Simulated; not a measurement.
Consider CrTe4Au, space group P2/m.

It takes space group P2/m (No. 10, monoclinic). Conventional cell: a = 5.608 Å, b = 4.042 Å, c = 7.573 Å, α = 90.00°, β = 91.10°, γ = 90.00°. Cr has 6 Te at 2.75 to 2.77 Å nearest. Nearest to Te lie 2 Au at 2.69 Å and 1 Cr at 2.75 Å. Nearest to Te lie 2 Cr at 2.77 Å and 1 Te at 2.85 Å and 1 Au at 3.32 Å. Nearest to Au lie 6 Te at 2.69 to 3.32 Å. Farther neighbours and most contacts between anions are not listed.

```xyz
12
Lattice="11.2158 0.0000 0.0000 5.6079 4.0416 0.0000 -0.1449 0.0000 7.5717" Properties=species:S:1:pos:R:3 pbc="T T T"
Cr   11.1434    2.0208    3.7858
Cr    5.5355    2.0208    3.7858
Te    4.3784    2.0208    1.2872
Te    9.9863    2.0208    1.2872
Te    3.8513    0.0000    4.6646
Te    9.4592    0.0000    4.6646
Te   12.3004    2.0208    6.2845
Te    6.6925    2.0208    6.2845
Te    1.6117    0.0000    2.9071
Te    7.2196    0.0000    2.9071
Au    0.0000    0.0000    0.0000
Au    5.6079    0.0000    0.0000
```

Method: LDA with U = 2.1 eV on Cr d; plane-wave spin-polarised DFT, collinear, default PAW files, self-consistent single point. Settings: cutoff 420 eV, 4×8×4 k-mesh, Fermi-Dirac occupations, smearing width 0.05 eV, search for lower states off, initial order antiferro q=(1/2,1/2,0) +-, supercell matrix ([2, 0, 0], [1, 1, 0], [0, 0, 1]), start orbitals matrices of the lowest run so far, PAW set soft 2, starting moments 3 -3 0 0 0 0 0 0 0 0 0 0 μB. Functional: LDA with U = 2.1 eV on Cr d. The cell is a computed entry of a database, at its computed volume; whether it is the phase that this substance takes at low temperature was not checked, so the results belong to this structure alone. The program's own search for lower states was off in the run that this rests on. This state has no gap, for one spin at least.

Give the site moment at this level of theory.

Opposed moments of equal size cancel, so the cell has no net moment. Symmetry leaves 4 kinds of site among the 12 atoms, and equivalent atoms carry values of equal size. Of the site moment by atom, the largest in size is 3.23 μB, on Cr1.

Site moment by atom:

```csv
atom,site moment (μB)
Cr1,3.23
Cr2,-3.23
Te3,0.06
Te4,-0.06
Te5,0.00
Te6,0.00
Te7,-0.06
Te8,0.06
Te9,0.00
Te10,0.00
Au11,0.00
Au12,0.00
```

The run (SCF, LDA+U, spin-polarised, CrTe4Au, 12 atoms, k-mesh 4×8×4, cutoff 420 eV) took 1.9 min on 4 threads of Arm Neoverse V1, shared host.

[Logs and program files are shortened in this print: banners, set-up blocks, solver, clock and traceback lines can be left out without a mark of their own.]

[Logs are printed without paths, hosts, clocks, repeated set-up lines and the standing remarks that a program may print on its own settings, such as how far it seeks lower states.]

[Hosts, paths, dates, database ids (printed as entryN), source tags and the programs' standing remarks are cut or masked in the printed files.]

[Where a cell is said to come from a database of computed structures, the database is the Materials Project.]
